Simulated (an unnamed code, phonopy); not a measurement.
# Hf (Hafnium): static energy against volume, fitted and tested on a withheld row

System: Hf (Hafnium), 2 Hf in the cell, space group P6_3/mmc. From the study “Hf (Hafnium, P6_3/mmc): a volume series of phonon spectra”.

Method: DFT PBEsol, scalar-relativistic, plane waves, PAW; PAW set soft_1 (unnamed code). Settings shared by all rows: cutoff 420 eV. The q-mesh is coarse, and the expansion can converge slowly with it.

Results; the value marked ? is withheld:

```tsv
volume (Å³/atom)	static energy (meV/atom)
20.957	7.26
21.281	1.78
21.605	0.00
21.929	1.68
22.253	?
22.686	17.84
```

Q: Fit the rows given and predict the static energy at volume = 22.253 Å³/atom.

**Law.** Energy against volume follows the Birch–Murnaghan form, which is a polynomial in the Eulerian strain: second order (which fixes B′ at 4), a parabola in t = (V/21.929)^(−2/3) − 1. In symbols, E = c0 + c1 t + c2 t², with static energy in meV/atom.

**Fit.** Least squares on 5 rows gives c0 = 1.6982, c1 = -340.619 and c2 = 17018.4.

```tsv
volume (Å³/atom)	t	computed	fit	computed − fit
20.957	0.030686	7.26	7.271	-0.011
21.281	0.020198	1.78	1.761	0.019
21.605	0.0099729	0.00	-0.006	0.006
21.929	0	1.68	1.698	-0.018
22.686	-0.022371	17.84	17.836	0.004
```

The slope vanishes at t = 0.01001, so the minimum lies at V = 21.929 × (1 + t)^(−3/2) = 21.6 Å³/atom. There B = V d²E/dV² = (4/9)(1 + t)² (d²E/dt²) / V = 114 GPa.

**Prediction.** At volume = 22.253 Å³/atom, t = -0.0097303, so the law predicts 6.624 meV/atom. The computed value is 6.60 meV/atom, 0.024 below the prediction. The row lies between fitted rows, so this is an interpolation. The miss is 1.8 times the rms residual of the fit, 0.013.

Measured cost of this study's runs, whether or not they are used above (unnamed code, PBEsol, Hf, 2 atoms, cutoff 420 eV), all on 1 × NVIDIA GB200 (shared by up to 2 runs) with 18 threads of Arm Neoverse V2, shared host:

| run | k-mesh | q-mesh | runs | wall time |
| --- | --- | --- | --- | --- |
| SCF | 6×6×4 | – | 1 | 1.1 s |
| cell relaxation | 15×15×8 | – | 7 | 3 to 7.7 s each |
| DFPT phonons | 15×15×8 | 3×3×2 | 6 | 5.7 to 9.3 s each |

[Logs are printed without paths, hosts, clocks, repeated set-up lines and the standing remarks that a program may print on its own settings, such as how far it seeks lower states.]

[Hosts, paths, dates, database ids (printed as entryN), source tags and the programs' standing remarks are cut or masked in the printed files.]

[A step with changed settings may run another functional than the one named; its input shows which.]
